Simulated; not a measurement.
Records of electronic-structure calculations.

```
! title: Relaxing LuN/NbN superlattice along [001] (32 atoms)
! method: Kohn-Sham DFT, RPBE, PAW (set soft_2), plane waves
! program: unnamed code
! settings of one run: cutoff 420 eV, 5×5×1 k-mesh, Fermi-Dirac occupations, smearing width 0.025 eV
! cost: 3 runs, 9.3 min in all on 8 threads of Intel Xeon Platinum 8488C (Sapphire Rapids), shared host (the runs of this entry)
! notes: 9 levels are partly filled, by over 2 % (on the run’s k-points): no clear gap opens at this level. Levels of broken or missing bonds inside a gap of the host would look the same. The host structure and its lattice constant were typed by rule, without a check against the phase diagram. The main run has no spin polarisation, so moments on Nb can’t form in it, and no Hubbard term. No spin–orbit coupling is included, so levels derived from the heavy atoms are approximate.
! energy change in the relaxation: -51.94 meV/atom
! r.m.s. displacement: 0.233 Å
! largest displacement: 0.505 Å
! free energy per atom: -5656.5589 eV/atom
! density: 11.35 g/cm³
! pressure: 25.53 GPa
! r.m.s. force component: 0.00177 eV/Å
! wall time of the 3 DFT runs: 9.3 min
CELL_PARAMETERS angstrom
3.10420 0.00000 0.00000
0.00000 3.10420 0.00000
0.00000 0.00000 38.42786
ATOMIC_POSITIONS crystal
Lu 0.99979 0.00024 0.00092
N 0.49979 0.50024 0.00582
Lu 0.49995 0.50022 0.06515
N 0.99996 0.00021 0.07131
Lu 0.00001 0.00016 0.13038
N 0.50001 0.50016 0.13725
Lu 0.50000 0.50022 0.19599
N 0.00000 0.00023 0.20371
Lu 0.99990 0.00022 0.26222
N 0.49989 0.50021 0.27067
Lu 0.49984 0.50024 0.32889
N 0.99985 0.00024 0.33809
Lu 0.99981 0.00027 0.39605
N 0.49981 0.50027 0.40574
Lu 0.49977 0.50028 0.46407
N 0.99977 0.00028 0.47289
Nb 0.99977 0.00029 0.52765
N 0.49976 0.50029 0.52685
Lu 0.49974 0.50031 0.58751
N 0.99975 0.00030 0.58668
Nb 0.99973 0.00033 0.64599
N 0.49972 0.50032 0.64705
Lu 0.49974 0.50032 0.70679
N 0.99974 0.00032 0.70512
Nb 0.99970 0.00030 0.76870
N 0.49971 0.50031 0.76520
Nb 0.49969 0.50025 0.82080
N 0.99971 0.00026 0.82772
Nb 0.99967 0.00027 0.88756
N 0.49973 0.50029 0.88102
Nb 0.49971 0.50025 0.93936
N 0.99970 0.00027 0.94356
```

[Logs are printed without paths, hosts, clocks, repeated set-up lines and the standing remarks that a program may print on its own settings, such as how far it seeks lower states.]

[Hosts, paths, dates, database ids (printed as entryN), source tags and the programs' standing remarks are cut or masked in the printed files.]
